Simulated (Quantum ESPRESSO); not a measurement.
# BeSe (F-43m): how dense a q mesh, part 4 of 4

Aim: what coarser q meshes make of the phonon bands of BeSe (F-43m).

Quantum ESPRESSO 7.5; DFT LDA, scalar-relativistic, plane waves, GBRV ultrasoft pseudopotentials.

So far, highest frequency (cm⁻¹): step 7 (dispersion) 622; step 13 (q mesh 1×1×1) 583; step 18 (q mesh 2×2×2) 622. The relaxed cell has a = 5.085 Å (conventional setting).

The database entry behind the starting cell differs from later determinations by our own check (about 1.3 % short), so it need not match the best structure at ambient conditions.

### 19. Density of states, q mesh 2×2×2

Sums over the zone need many more wavevectors than were solved, so the interpolation is sampled on a dense mesh.

Input file matdyn.in:

```
&INPUT
  asr    = 'simple'
  flfrc  = 'x.fc'
  dos    = .true.
  fldos  = 'x.dos'
  nk1    = 15
  nk2    = 15
  nk3    = 15
  deltaE = 1.0
/
```

Command:

```
> matdyn.x -in matdyn.in > matdyn.out
```

Numbers of over 12 decimals in the logs are rounded to 6 here.

The program printed:

```text
[banner, memory and clock lines left out]
Program MATDYN v.7.5

 mass for atomic type   1 not given; uses mass from file x.fc
 mass for atomic type   2 not given; uses mass from file x.fc
```

Run time: 4.3 s. Hardware: 1 thread of Arm Neoverse V2, shared host.

This step gave:

| Quantity | Value |
| --- | --- |
| zero-point energy per atom | 62.99 meV |
| heat capacity at 300 K | 19.38 J/(mol atoms K) |
| vibrational entropy at 300 K | 21.74 J/(mol atoms K) |

The phonon density of states has structure finer than the step of the table below, so its rows give means over 20 cm⁻¹, whole bins alone (the curve runs from 0 to 620 cm⁻¹). Peaks (cm⁻¹: height): total 136.0: 0.0283, 208.0: 0.0583, 516.0: 0.0718, 584.0: 0.0345; Be 516.0: 0.0660, 580.0: 0.0336; Se 136.0: 0.0263, 208.0: 0.0579.

Tetrahedra. Phonon density of states against wavenumber; means over each step; values in 1/cm⁻¹/cell:

```
wavenumber (cm⁻¹)    total       Be       Se
               20   3.1e-4   3.2e-5   2.8e-4
               40  0.00161   1.6e-4  0.00145
               60  0.00412   4.0e-4  0.00373
               80  0.00901   8.3e-4  0.00818
              100   0.0209  0.00179   0.0191
              120   0.0267  0.00210   0.0246
              140   0.0241  0.00166   0.0225
              160   0.0185   9.9e-4   0.0175
              180  0.00791   3.2e-4  0.00760
              200   0.0233   3.1e-4   0.0230
              220   0.0135   7.6e-5   0.0134
              240        0        0        0
              260        0        0        0
              280        0        0        0
              300        0        0        0
              320        0        0        0
              340        0        0        0
              360        0        0        0
              380        0        0        0
              400        0        0        0
              420        0        0        0
              440        0        0        0
              460        0        0        0
              480  0.00920  0.00848   7.2e-4
              500   0.0387   0.0356  0.00310
              520   0.0443   0.0410  0.00330
              540  0.00760  0.00736   2.3e-4
              560  0.00961  0.00941   2.1e-4
              580   0.0276   0.0268   8.1e-4
              600   0.0105   0.0102   2.6e-4
```

### 20. The two compared: q mesh 4x4x4 and q mesh 2x2x2

Worked out from the results:

- root-mean-square difference on the path: 7.6 cm⁻¹
- largest difference on the path: 40 cm⁻¹

The two runs side by side. Further quantities:

| quantity | q mesh 4x4x4 | q mesh 2x2x2 |
| --- | --- | --- |
| CPU time (s, shared host) | 3800 | 560 |

### 21. Phonons on a q mesh, q mesh 3×3×3

Linear response treats each wavevector in the unit cell, with no supercell; the 3×3×3 mesh fixes the range of the force constants to be had.

It starts from a fresh copy of the ground state of step 4.

Input file ph.in:

```
phonons
&INPUTPH
  prefix = 'x'
  outdir = './tmp'
  fildyn = 'x.dyn'
  tr2_ph = 1.0d-18
  epsil  = .true.
  ldisp  = .true.
  nq1    = 3
  nq2    = 3
  nq3    = 3
/
```

Command:

```
> OMP_NUM_THREADS=1 mpirun -n 4 ph.x -nk 4 -in ph.in > ph.out
```

The program printed:

```text
[banners, grids, parts of the stress and lines that vanish by symmetry left out]
[banner, memory and clock lines left out]
Program PHONON v.7.5

[...]
Exchange-correlation= PZ
                           (   1   1   0   0   0   0   0)
[...]
(   4 q-points):
[...]
kinetic-energy cut-off    =      45.0000  Ry
     charge density cut-off    =     270.0000  Ry
     convergence threshold     =      1.0E-18
[...]
Exchange-correlation= PZ
                           (   1   1   0   0   0   0   0)
[...]
q = (   0.0000000   0.0000000   0.0000000 )
     25 Sym.Ops. (with q -> -q+G )
     G cutoff =  631.4108  (  16529 G-vectors)     FFT grid: ( 36, 36, 36)
     G cutoff =  420.9406  (   9185 G-vectors)  smooth grid: ( 30, 30, 30)
     number of k points=    29
[...]
Mode symmetry, T_d (-43m)  point group:
[...]
Dielectric constant
[...]
End of electric fields calculation
[...]
Convergence has been achieved
[...]
Convergence has been achieved
[...]
Convergence has been achieved
     Representation #   5 mode #   5
[...]
End of self-consistent calculation
     Convergence has been achieved
     Representation #   6 mode #   6
[...]
End of self-consistent calculation
     Convergence has been achieved
[...]
q = (    0.666666667  -0.000000000   0.666666667 )
[...]
freq (    1) =       3.843562 [THz] =     128.207420 [cm-1]
     freq (    2) =       5.499313 [THz] =     183.437338 [cm-1]
     freq (    3) =       5.984149 [THz] =     199.609721 [cm-1]
     freq (    4) =      14.756561 [THz] =     492.225907 [cm-1]
     freq (    5) =      15.040400 [THz] =     501.693732 [cm-1]
     freq (    6) =      16.757691 [THz] =     558.976398 [cm-1]
[...]
Mode symmetry, C_s (m)     point group:
     freq (   1-   1) =        128.2  [cm-1]   --> A''
     freq (   2-   2) =        183.4  [cm-1]   --> A'
     freq (   3-   3) =        199.6  [cm-1]   --> A'
     freq (   4-   4) =        492.2  [cm-1]   --> A''
     freq (   5-   5) =        501.7  [cm-1]   --> A'
     freq (   6-   6) =        559.0  [cm-1]   --> A'
```

Wall time 8.3 min (4 MPI ranks); 33 min of CPU time.

Numbers from this step:

| Quantity | Value |
| --- | --- |
| lowest mode on the q mesh (acoustic ones at the zone centre apart) | 89.78 cm⁻¹ |

Frequencies (cm⁻¹) at each irreducible wavevector; negative means imaginary. Frequencies by wavevector:

```
   q (fractions)  star  mode 1  mode 2  mode 3  mode 4  mode 5  mode 6
           0 0 0     1      -7      -7      -7   522.9   522.9   522.9
      0 0 0.3333     8   89.78   89.78     194   511.5   511.5   579.8
 0 0.3333 0.3333     6   125.5   125.5     196   486.9   486.9   609.4
0 0.3333 -0.3333    12   128.2   183.4   199.6   492.2   501.7     559
```

### 22. Force constants in real space, q mesh 3×3×3

The dynamical matrices of the mesh are Fourier-transformed to force constants in real space, after the long-range dipole part is taken out.

Input file q2r.in:

```
&INPUT
  fildyn = 'x.dyn'
  zasr   = 'simple'
  flfrc  = 'x.fc'
/
```

Command:

```
> q2r.x < q2r.in > q2r.out
```

The program printed:

```text
[banners, grids, parts of the stress and lines that vanish by symmetry left out]
[banner, memory and clock lines left out]
Program Q2R v.7.5

  reading grid info from file x.dyn0

  reading force constants from file x.dyn1
 macroscopic fields = T
   6.19642   0.00000   0.00000
   0.00000   6.19642   0.00000
[...]
na=            1
[...]
na=            2
[...]
-0.00000  -1.49415   0.00000
  -0.00000   0.00000  -1.49415
  alpha Ewald:    2.338559
  nqs=            1
 q=   0.00000000  0.00000000  0.00000000
  reading force constants from file x.dyn2
  alpha Ewald:    2.338559
  nqs=            8
 q=  -0.33333333  0.33333333 -0.33333333
[...]
reading force constants from file x.dyn3
  alpha Ewald:    2.338559
  nqs=            6
[...]
reading force constants from file x.dyn4
  alpha Ewald:    2.338559
  nqs=           12
[...]
q=   0.00000000  0.66666667  0.66666667
 q=   0.00000000  0.66666667 -0.66666667

      q-space grid ok, #points =   27

      fft-check success (sum of imaginary terms < 10^-12)
```

Run time: 0.49 s. Hardware: 1 thread.

### 23. Interpolated phonon bands, q mesh 3×3×3

From the force constants any wavevector is cheap; points of the mesh come back as solved, but for the sum rule and, in polar crystals, the LO-TO term at Γ; the rest is interpolation.

Input file matdyn.in:

```
&INPUT
  asr              = 'simple'
  flfrc            = 'x.fc'
  flfrq            = 'x.freq'
  flvec            = 'x.modes'
  q_in_band_form   = .true.
  q_in_cryst_coord = .true.
/
8
  0.0000000   0.0000000   0.0000000  12  ! GAMMA
 -0.0000000   0.5000000   0.5000000  12  ! X
 -0.0000000   0.6250000   0.3750000   1  ! U
 -0.3750000   0.3750000   0.0000000  12  ! K
  0.0000000   0.0000000   0.0000000  12  ! GAMMA
 -0.0000000   0.5000000   0.0000000  12  ! L
 -0.2500000   0.5000000   0.2500000  12  ! W
 -0.0000000   0.5000000   0.5000000   1  ! X
```

Command:

```
> matdyn.x -in matdyn.in > matdyn.out
```

The program printed:

```text
[banner, memory and clock lines left out]
Program MATDYN v.7.5

 mass for atomic type   1 not given; uses mass from file x.fc
 mass for atomic type   2 not given; uses mass from file x.fc
```

Elapsed: 0.49 s, on 1 thread.

Matdyn.x, sum rule simple. The phonon branches at the labelled points (cm⁻¹):

```
    point  branch 1  branch 2  branch 3  branch 4  branch 5  branch 6
        Γ         0         0         0       523       523       583
  halfway       104       104       161       503       503       602
        X       145       145       226       466       466       615
  halfway       143       156       222       471       471       604
        U       136       177       208       483       486       578
jump to K       136       177       208       483       486       578
  halfway        84       121       170       515       517       574
        Γ         0         0         0       523       523       583
  halfway        74        74       160       517       517       584
        L       103       103       223       506       506       573
  halfway       123       153       212       491       518       555
        W       153       177       200       463       523       556
  halfway       149       158       217       465       486       594
        X       145       145       226       466       466       615
```

The phonon branches as a text plot (rows in cm⁻¹):

```
    602 |   *************                                     ***
    576 |***             ***   **********************       **
    551 |                   ***                      *******
    525 |*****               *****************       *******
    499 |     ****        *****               *********     **
    474 |         ********                             **********
    448 |
    423 |
    397 |
    371 |
    346 |
    320 |
    295 |
    269 |
    243 |
    218 |         ********                     *********    *****
    192 |       **        ******              *         ****
    166 |      *        **   *  *           **         ********
    141 |     *   **********  ** *         *         ************
    115 |    * ***          *** ***       *      ******
     90 |   * *                ** **     *   ****
     64 |  ***                   ****   * ***
     38 | **                       **** **
     13 |**                          ***
         Γ           X  U|K            Γ         L        W     X
```

### 24. Sums over the zone, q mesh 3×3×3

Sums over the zone need many more wavevectors than were solved, so the interpolation is sampled on a dense mesh.

Input file matdyn.in:

```
&INPUT
  asr    = 'simple'
  flfrc  = 'x.fc'
  dos    = .true.
  fldos  = 'x.dos'
  nk1    = 15
  nk2    = 15
  nk3    = 15
  deltaE = 1.0
/
```

Command:

```
> matdyn.x -in matdyn.in > matdyn.out
```

The program printed:

```text
[banner, memory and clock lines left out]
Program MATDYN v.7.5

 mass for atomic type   1 not given; uses mass from file x.fc
 mass for atomic type   2 not given; uses mass from file x.fc
```

Wall time 4.3 s (1 thread).

Read from the output:

```
zero-point energy per atom   : 62.72 meV
heat capacity at 300 K       : 19.45 J/(mol atoms K)
vibrational entropy at 300 K : 21.45 J/(mol atoms K)
```

The phonon density of states has structure finer than the step of the table below, so its rows give means over 20 cm⁻¹, whole bins alone (the curve runs from 0 to 612 cm⁻¹). Peaks (cm⁻¹: height): total 144.0: 0.0307, 208.0: 0.0436, 512.0: 0.0756, 584.0: 0.0264; Be 512.0: 0.0697, 584.0: 0.0253; Se 144.0: 0.0286, 208.0: 0.0431, 512.0: 0.00585.

Tetrahedra. The phonon density of states by wavenumber; means over each step; values in 1/cm⁻¹/cell:

```csv
wavenumber (cm⁻¹),total,Be,Se
20,2.1e-4,2.1e-5,1.9e-4
40,0.00120,1.2e-4,0.00107
60,0.00324,3.1e-4,0.00293
80,0.00719,6.5e-4,0.00654
100,0.0173,0.00146,0.0158
120,0.0267,0.00211,0.0246
140,0.0281,0.00202,0.0261
160,0.0171,0.00108,0.0160
180,0.0115,6.0e-4,0.0109
200,0.0243,3.8e-4,0.0239
220,0.0131,1.2e-4,0.0130
240,0,0,0
260,0,0,0
280,0,0,0
300,0,0,0
320,0,0,0
340,0,0,0
360,0,0,0
380,0,0,0
400,0,0,0
420,0,0,0
440,0,0,0
460,0.00312,0.00286,2.6e-4
480,0.0208,0.0192,0.00162
500,0.0390,0.0360,0.00300
520,0.0372,0.0343,0.00291
540,3.8e-4,3.7e-4,5.5e-6
560,0.0185,0.0183,2.0e-4
580,0.0216,0.0210,6.5e-4
600,0.00908,0.00885,2.3e-4
```

### 25. The two compared: q mesh 4x4x4 and q mesh 3x3x3

Worked out from the results:

```
root-mean-square difference on the path : 5.8 cm⁻¹
largest difference on the path          : 18.2 cm⁻¹
```

The two runs side by side. Further quantities:

```
                 quantity  q mesh 4x4x4  q mesh 3x3x3
CPU time (s, shared host)          3800          2000
```

### 26. Outcome

```yaml
space_group_after_relaxation: F-43m
volume_per_atom: 16.4 Å³
gap_on_the_k_mesh: 2.39 eV
highest_optical_zone_centre_mode_no_lo_to_term: 523.0 cm⁻¹
highest_mode_moved_by_the_lo_to_term: 583.2 cm⁻¹
mean_high_frequency_dielectric_constant: 6.20
largest_born_charge_in_size_third_of_the_trace: 1.49 e
mean_static_dielectric_constant: 7.70
q_mesh: 4×4×4
lowest_mode_on_the_q_mesh_acoustic_ones_at_the_zone_centre_apart: 77.0 cm⁻¹
zero_point_energy_per_atom: 62.6 meV
heat_capacity_at_300_k: 19.5 J/(mol atoms K)
vibrational_entropy_at_300_k: 21.4 J/(mol atoms K)
imaginary_modes_on_the_q_mesh: none
```

On the path the q mesh 1x1x1 and the q mesh 4x4x4 part by 31.2 cm⁻¹ in the root mean square and 96 cm⁻¹ at most; the first costs 4 % of the second's CPU time. On the path the q mesh 2x2x2 and the q mesh 4x4x4 part by 7.6 cm⁻¹ in the root mean square and 40 cm⁻¹ at most; the first costs 15 % of the second's CPU time. On the path the q mesh 3x3x3 and the q mesh 4x4x4 part by 5.8 cm⁻¹ in the root mean square and 18 cm⁻¹ at most; the first costs 53 % of the second's CPU time. The two densest meshes still part, so the bands between solved points are not converged. Each mesh is exact only on its own points: even meshes hold the zone-boundary points at one half, odd ones interpolate them. BeSe (F-43m) is dynamically stable on the 4×4×4 mesh; its spectrum reaches 622 cm⁻¹. At the LDA level the optical modes of BeSe (F-43m) at the zone centre (no LO-TO term) lie at 523 cm⁻¹. Along the directions run, the highest mode that the macroscopic field moves lies at 583 cm⁻¹. Lattice motion raises the mean dielectric constant from 6.196 to 7.705. The Born charge of Be is 1.492 e against a formal charge of +2: moving the atom carries less polarisation than a rigid ion would, as is usual in tetrahedral, largely covalent crystals. The Lyddane-Sachs-Teller relation holds: (ωLO/ωTO)² is 1.24 and ε₀/ε∞ is 1.24. These are harmonic frequencies at zero temperature: anharmonic shifts and linewidths and thermal expansion are left out.

[Host names and launcher messages were left out of these logs when they were recorded.]

[Logs are printed without paths, hosts, clocks, repeated set-up lines and the standing remarks that a program may print on its own settings, such as how far it seeks lower states.]

[Hosts, paths, dates, database ids (printed as entryN), source tags and the programs' standing remarks are cut or masked in the printed files.]
